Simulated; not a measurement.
# CaF2 (Fluorite, Fm-3m): in-plane stress against strain, fitted and tested on a withheld row

System: CaF2 (Fluorite, Fm-3m), 2 F and 1 Ca in the cell. From the study “CaF2 (Fluorite, Fm-3m) under biaxial strain in the (111) plane”.

Method: DFT LDA, scalar-relativistic, plane waves, PAW; PAW set soft_1. Settings shared by all rows: cutoff 420 eV, 8×8×8 k-mesh. The PAW files were made for PBE; the program adapts parts of them to the functional of the run, but their partial waves stay those of PBE, an approximation that was not tested in this session. Only the zone centre was solved, so an instability at another wavevector cannot show here.

Stress is positive in compression; energies are extrapolated to zero smearing, and E0 is that at rest; the axis is the normal of the plane; the edges not held and the atoms are relaxed in each cell.

The table, with one value held back:

```csv
strain (%),in-plane stress (GPa)
-4,?
-3,5.03
-2,3.26
-1,1.58
0,-0.01
1,-1.50
2,-2.90
3,-4.20
4,-5.40
```

**Question.** Choose a law, fit it, and give the withheld in-plane stress (strain = -4 %).

**Law.** Hooke's law makes the stress proportional to the strain at first, and higher-order elasticity bends the line, so a cubic is fitted; stress is positive in compression. In symbols, σ = c0 + c1 x + c2 x² + c3 x³, x in %, with in-plane stress in GPa.

**Fit.** Least squares on 8 rows gives c0 = -0.0081602, c1 = -1.541, c2 = 0.047045 and c3 = 3.0303e-4.

```csv
strain (%),computed,fit,computed − fit
-3,5.03,5.030,0.000
-2,3.26,3.260,0.000
-1,1.58,1.580,0.000
0,-0.01,-0.008,-0.002
1,-1.50,-1.502,0.002
2,-2.90,-2.900,0.000
3,-4.20,-4.200,0.000
4,-5.40,-5.400,0.000
```

The slope at zero strain gives a biaxial modulus of −100 c1 = 154 GPa in the (111) plane.

**Prediction.** At strain = -4 % the law predicts 6.889 GPa. The computed value is 6.87 GPa, 0.019 below the prediction (0.3 % of it). The row lies beyond the fitted rows, so this is an extrapolation.

Measured cost of this study's runs, whether or not they are used above (LDA, CaF2, 3 atoms, k-mesh 8×8×8, cutoff 420 eV), all on 4 threads of Intel Xeon at 2.50GHz (Skylake/Cascade Lake), shared host:

| run | runs | wall time |
| --- | --- | --- |
| cell relaxation | 10 | 2.3 to 15 s each |
| DFPT phonons | 9 | 16 to 28 s each |

[Logs are printed without paths, hosts, clocks, repeated set-up lines and the standing remarks that a program may print on its own settings, such as how far it seeks lower states.]

[Hosts, paths, dates, database ids (printed as entryN), source tags and the programs' standing remarks are cut or masked in the printed files.]
